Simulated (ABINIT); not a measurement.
# Quasiparticle gap of Te2W (P6_3/mmc) in ABINIT, part 2 of 2

How does a plane-wave GW calculation on Te2W (P6_3/mmc) run from the first input to the gap?

ABINIT 10.8.3; PBEsol and many-body steps on it, plane waves. Known limits of the many-body steps: not at the basis limit; mesh may overstate the screening; no spin-orbit coupling; coarse k mesh.

So far. Step 2 (Ground state): The gap is direct, at (0.333, 0.333, 0.000). Step 3 (Empty states on the mesh, 3×3×1 mesh, 286 bands): On this mesh the gap is 0.940 eV.

## 4. Screening, 3×3×1 mesh, 260 bands, screening to 130.6 eV

The RPA dielectric matrix is built and inverted for each q.

This step: RPA screening on PBEsol, plane waves, norm-conserving pseudopotentials.

Contents of run.abi:

```
acell 3*1.0 Angstrom
rprim 
  3.561546647824 -0.000000000006 0.000000000000
  -1.780773323907 3.084389873782 0.000000000000
  0.000000000000 0.000000000000 14.847225700000
ntypat 2
znucl 52 74
natom 6
typat 1 1 1 1 2 2
xred 
  0.333333333333 0.666666666667 0.870815100000
  0.666666666667 0.333333333333 0.129184900000
  0.666666666667 0.333333333333 0.370815100000
  0.333333333333 0.666666666667 0.629184900000
  0.333333333333 0.666666666667 0.250000000000
  0.666666666667 0.333333333333 0.750000000000
pp_dirpath "pseudos"
pseudos "Te.upf, W.upf"
ecut 58
ngkpt 3 3 1
nshiftk 1
shiftk 0 0 0
kptopt 1
chksymbreak 0
istwfk *1
occopt 1
irdwfk 1
optdriver 3
nband 260
ecuteps 4.8
inclvkb 2
awtr 1
symchi 1
indata_prefix "in"
outdata_prefix "out"
tmpdata_prefix "tmp"
```

Started as:

```console
OMP_NUM_THREADS=1 mpirun -n 8 abinit run.abi > log
```

Numbers of over 12 decimals in the logs are rounded to 6 here.

The program printed:

```text
.Version 10.8.3 of ABINIT. v10.8.2 released Aug 2026.

 Symmetries : space group P6_3/m m c (#194); Bravais hP (primitive hexag.)
[... echo of the input left out ...]
== DATASET  1 ==================================================================
-   mpi_nproc: 8, omp_nthreads: 1 (-1 if OMP is not activated)

--- !DatasetInfo
iteration_state: {dtset: 1, }
dimensions: {natom: 6, nkpt: 3, mband: 260, nsppol: 1, nspinor: 1, nspden: 1, mpw: 23257, }
cutoff_energies: {ecut:  58.0, pawecutdg:  -1.0, }
electrons: {nelect:   1.24000000E+02, charge:   0.00000000E+00, occopt:   1.00000000E+00, tsmear:   1.00000000E-02, }

 SCREENING: Calculation of the susceptibility and dielectric matrices

 Based on a program developped by R.W. Godby, V. Olevano, G. Onida, and L. Reining.
 Incorporated in ABINIT by V. Olevano, G.-M. Rignanese, and M. Torrent.
.Using double precision arithmetic ; gwpc =  8

[... cell and pseudopotentials left out ...]
--------------------------------------------------------------------------------

 ==== K-mesh for the wavefunctions ====
 Number of points in the irreducible wedge :     3
[... list of points left out ...]
 Together with 24 symmetry operations and time-reversal symmetry
 yields     9 points in the full Brillouin Zone.

 ==== Q-mesh for the screening function ====
 Number of points in the irreducible wedge :     3
[... list of points left out ...]
 Together with 24 symmetry operations and time-reversal symmetry
 yields     9 points in the full Brillouin Zone.

 setmesh: FFT mesh size selected  =    30x   30x  128
          total number of points  =       115200

 vcoul_init : cutoff-mode = AUXILIARY_FUNCTION
 q-points for optical limit:   1
     1)      0.000010    0.000020    0.000030

- screening: taking advantage of time-reversal symmetry
- Maximum band index for partially occupied states nbvw = 62
- Remaining bands to be divided among processors   nbcw = 198
- Number of bands treated by each node ~24

 Number of electrons calculated from density =  124.0000; Expected =  124.0000
 average of density, n =  0.112661
 r_s =    1.2844
 omega_plasma =   32.3774 [eV]

 calculating chi0 at frequencies [eV] :
  1    0.000000E+00    0.000000E+00
  2    0.000000E+00    3.237737E+01

--------------------------------------------------------------------------------
  q-point number  1        q = ( 0.000000, 0.000000, 0.000000) [r.l.u.]
--------------------------------------------------------------------------------
[... chi0 elements left out ...]
 For q-point:  0.000010 0.000020 0.000030
  dielectric constant =  27.5955
  dielectric constant without local fields =  32.0486

  Average fulfillment of the sum rule on Im[epsilon] for q-point    1 :     62.87  [%]
[... wings left out ...]
  q-point number  2        q = ( 0.333333, 0.000000, 0.000000) [r.l.u.]
--------------------------------------------------------------------------------
[... chi0 elements left out ...]
  Average fulfillment of the sum rule on Im[epsilon] for q-point    2 :     59.06  [%]

 [... 1 further q-points ...]
```

Run time: 2.9 min. Hardware: 8 MPI ranks of Arm Neoverse V1, shared host; peak memory 7.5 GiB; 23 min of CPU time.

Numbers from this step:

```
ε∞ with local fields, on this mesh, along the program's q direction : 27.60
the same without local fields                                       : 32.05
plasma frequency                                                    : 32.38 eV
plane waves in the screening matrix                                 : 561
```

Local fields lower ε∞ by 14 %. On a Γ-centred mesh this coarse the value itself is usually too large, while a short band sum pulls it down.

## 5. Self-energy, 3×3×1 mesh, 260 bands, screening to 130.6 eV

The self-energy is evaluated for the states that the input lists, and the levels follow from it, in one-shot runs by the linearised quasiparticle equation.

This step: G0W0 on PBEsol, plane waves, norm-conserving pseudopotentials.

run.abi: that of step 4 with these lines changed.

```diff
@@ -27,8 +27,17 @@
 irdwfk 1
-optdriver 3
+optdriver 4
 nband 260
+gwcalctyp 0
+ecutsigx 58
+symsigma 1
+nkptgw 2
+kptgw 
+  0.3333333333 0.3333333333 0.0000000000
+  0.0000000000 0.0000000000 0.0000000000
+bdgw 
+  61 64
+  61 64
 ecuteps 4.8
-inclvkb 2
-awtr 1
-symchi 1
+irdscr 1
+ppmodel 1
 indata_prefix "in"
```

The program printed:

```text
.Version 10.8.3 of ABINIT. v10.8.2 released Aug 2026.

 Symmetries : space group P6_3/m m c (#194); Bravais hP (primitive hexag.)
[... echo of the input left out ...]
== DATASET  1 ==================================================================
-   mpi_nproc: 8, omp_nthreads: 1 (-1 if OMP is not activated)

--- !DatasetInfo
iteration_state: {dtset: 1, }
dimensions: {natom: 6, nkpt: 3, mband: 260, nsppol: 1, nspinor: 1, nspden: 1, mpw: 23257, }
cutoff_energies: {ecut:  58.0, pawecutdg:  -1.0, }
electrons: {nelect:   1.24000000E+02, charge:   0.00000000E+00, occopt:   1.00000000E+00, tsmear:   1.00000000E-02, }

 SIGMA: Calculation of the GW corrections

 Based on a program developped by R.W. Godby, V. Olevano, G. Onida, and L. Reining.
 Incorporated in ABINIT by V. Olevano, G.-M. Rignanese, and M. Torrent.
.Using double precision arithmetic ; gwpc =  8

[... cell and pseudopotentials left out ...]
--------------------------------------------------------------------------------

 ==== K-mesh for the wavefunctions ====
 Number of points in the irreducible wedge :     3
[... list of points left out ...]
 Together with 24 symmetry operations and time-reversal symmetry
 yields     9 points in the full Brillouin Zone.

 ==== Q-mesh for screening function ====
 Number of points in the irreducible wedge :     3
[... list of points left out ...]
 Together with 24 symmetry operations and time-reversal symmetry
 yields     9 points in the full Brillouin Zone.

 vcoul_init : cutoff-mode = AUXILIARY_FUNCTION
 q-points for optical limit:   1
     1)      0.000010    0.000020    0.000030
 setmesh: FFT mesh size selected  =    40x   40x  200
          total number of points  =       320000

 Number of electrons calculated from density =  124.0000; Expected =  124.0000
 average of density, n =  0.112661
 r_s =    1.2844
 omega_plasma =   32.3774 [eV]

 === KS Band Gaps ===
  >>>> For spin  1
   Minimum direct gap =   0.9403 [eV], located at k-point      :   0.3333  0.3333  0.0000
   Fundamental gap    =   0.9403 [eV], Top of valence bands at :   0.3333  0.3333  0.0000
                                       Bottom of conduction at :   0.3333  0.3333  0.0000
 SIGMA fundamental parameters:
 PLASMON POLE MODEL  1
 number of plane-waves for SigmaX                23257
 number of plane-waves for SigmaC and W            561
 number of plane-waves for wavefunctions         23257
 number of bands                                   260
 number of independent spin polarizations            1
 number of spinorial components                      1
 number of k-points in IBZ                           3
 number of q-points in IBZ                           3
 number of symmetry operations                      24
 number of k-points in BZ                            9
 number of q-points in BZ                            9
 number of frequencies for dSigma/dE                 9
 frequency step for dSigma/dE [eV]                0.25
 number of omega for Sigma on real axis              0
 max omega for Sigma on real axis  [eV]           0.00
 zcut for avoiding poles [eV]                     0.10

 EPSILON^-1 parameters (SCR file):
 dimension of the eps^-1 matrix on file            561
 dimension of the eps^-1 matrix used               561
 number of plane-waves for wavefunctions         23257
 number of bands                                   260
 number of q-points in IBZ                           3
 number of frequencies                               2
 number of real frequencies                          1
 number of imag frequencies                          1

 matrix elements of self-energy operator (all in [eV])

 Perturbative Calculation

--- !SelfEnergy_ee
iteration_state: {dtset: 1, }
kpoint     : [   0.333,    0.333,    0.000, ]
spin       : 1
KS_gap     :    0.940
QP_gap     :    1.425
Delta_QP_KS:    0.484
data: !SigmaeeData |
     Band     E0 <VxcDFT>   SigX SigC(E0)      Z dSigC/dE  Sig(E)    E-E0       E
       61   8.949 -14.529 -15.380   1.020   0.780  -0.281 -14.397   0.132   9.082
       62   9.105 -15.066 -15.835   1.004   0.779  -0.283 -14.883   0.183   9.288
       63  10.045 -15.600 -10.654  -4.085   0.776  -0.289 -14.932   0.668  10.713
       64  10.045 -15.600 -10.654  -4.085   0.776  -0.289 -14.932   0.668  10.713

--- !SelfEnergy_ee
iteration_state: {dtset: 1, }
kpoint     : [   0.000,    0.000,    0.000, ]
spin       : 1
KS_gap     :    3.037
QP_gap     :    3.356
Delta_QP_KS:    0.319
data: !SigmaeeData |
     Band     E0 <VxcDFT>   SigX SigC(E0)      Z dSigC/dE  Sig(E)    E-E0       E
       61   8.256 -13.941 -14.741   0.889   0.783  -0.277 -13.871   0.070   8.326
       62   9.026 -15.250 -15.613   0.626   0.782  -0.279 -15.044   0.206   9.232
       63  12.063 -14.799 -10.361  -3.777   0.795  -0.258 -14.274   0.525  12.588
       64  12.063 -14.799 -10.361  -3.777   0.795  -0.258 -14.274   0.525  12.588

== END DATASET(S) ==============================================================
================================================================================

 -outvars: echo values of variables after computation  --------
           etotal      0.0000000000E+00
            nband         260
             nkpt           3
          spgroup         194
 [... the other variables as echoed above ...]

 Calculation completed.
```

Elapsed: 24 s, on 8 MPI ranks; peak memory 3.7 GiB.

Numbers from this step:

```yaml
g0w0_gap_on_the_points_computed: 1.425 eV
starting_gap_on_the_mesh: 0.9402 eV
k_of_the_valence_top: 0.3333, 0.3333, 0
k_of_the_conduction_bottom: 0.3333, 0.3333, 0
z_at_the_valence_top: 0.779
z_at_the_conduction_bottom: 0.776
least_direct_g0w0_gap_on_the_computed_points: 1.425 eV
```

The gap on the mesh goes from 0.94 eV to 1.42 eV, a correction of +0.48 eV.

Limits: finite bands, cutoff and mesh; no spin-orbit coupling; coarse k mesh. v1 is the top filled band, c1 the lowest empty one. Levels before and after the correction, in eV, zero at the valence-band top of each column:

|  | conduction bottom | valence top |
| --- | --- | --- |
| Kohn-Sham | 0.94 | 0.00 |
| G0W0 | 1.43 | 0.00 |

|  | level | energy (eV) |
| --- | --- | --- |
| Kohn-Sham | (0.333 0.333 0) v2 | -0.156 |
| Kohn-Sham | (0.333 0.333 0) v1 | 0.000 |
| Kohn-Sham | (0.333 0.333 0) c1-c2 | 0.940 |
| G0W0 | (0.333 0.333 0) v2 | -0.206 |
| G0W0 | (0.333 0.333 0) v1 | 0.000 |
| G0W0 | (0.333 0.333 0) c1-c2 | 1.425 |

## 6. Where the time went

Times are wall times on the hardware named with each run, good to a factor of about two.

| step | time | share | memory (GiB) |
| --- | --- | --- | --- |
| ground state | 1.9 min | 19 % | 1.4 |
| empty states on the mesh | 4.6 min | 47 % | 0.74 |
| screening | 2.9 min | 29 % | 7.5 |
| self-energy | 24 s | 4 % | 3.7 |

## 7. Results

```yaml
pbesol_gap: 0.94 eV, direct
g0w0_gap_on_the_mesh: 1.42 eV
gw_settings: 3×3×1 mesh, 260 bands, screening to 130.6 eV, Godby-Needs plasmon pole
known_limits: not at the basis limit; mesh may overstate the screening; no spin-orbit coupling; coarse k mesh
```

**Reading.** G0W0 moves the gap on the mesh from 0.94 eV to 1.42 eV (+0.48 eV), with Z of 0.78 and 0.78 at the edges. Local fields lower the RPA ε∞ on this mesh from 32.05 to 27.60; a Γ-centred mesh this coarse tends to raise both, most where the direct gap is narrow, while a short band sum lowers them. Only 2 of the mesh's irreducible points were corrected, so a valley elsewhere could overtake. The dearest step here is «empty states on the mesh». Bands and cutoff are finite, so the gap is not at the basis limit. The miss can reach some tenths of an eV and take either sign; the mesh is an error of its own. In the G0W0 run levels were corrected at 2 k points alone, so a gap called «on the mesh» is the least over those, and an edge elsewhere would be missed. The 3×3×1 mesh is coarse for this cell, which bears on the long-range parts of exchange and screening. The RPA ε∞ on this mesh reaches over 25; with a narrow direct gap a coarse mesh can overstate it, and the correction is then too small. The many-body steps are scalar-relativistic: spin-orbit coupling is not in them.

[Paths, hosts, dates, memory and timing lines, banners, echoed tables and standing remarks are left out of the program output.]

[Logs are printed without paths, hosts, clocks, repeated set-up lines and the standing remarks that a program may print on its own settings, such as how far it seeks lower states.]

[Runs of the session that timed out or met a known fault of the program may be left out.]

[Hosts, paths, dates, database ids (printed as entryN), source tags and the programs' standing remarks are cut or masked in the printed files.]

[G0W0 gaps are taken among the corrected bands and points alone; a level outside them can change the order at an edge.]

[Where the unnamed code stands beside ABINIT at settings called matched, ABINIT's density can come from a denser mesh and the files from another edition; pairs whose starting gaps differed by over 0.03 eV were left out, so agreement reads better than it is.]
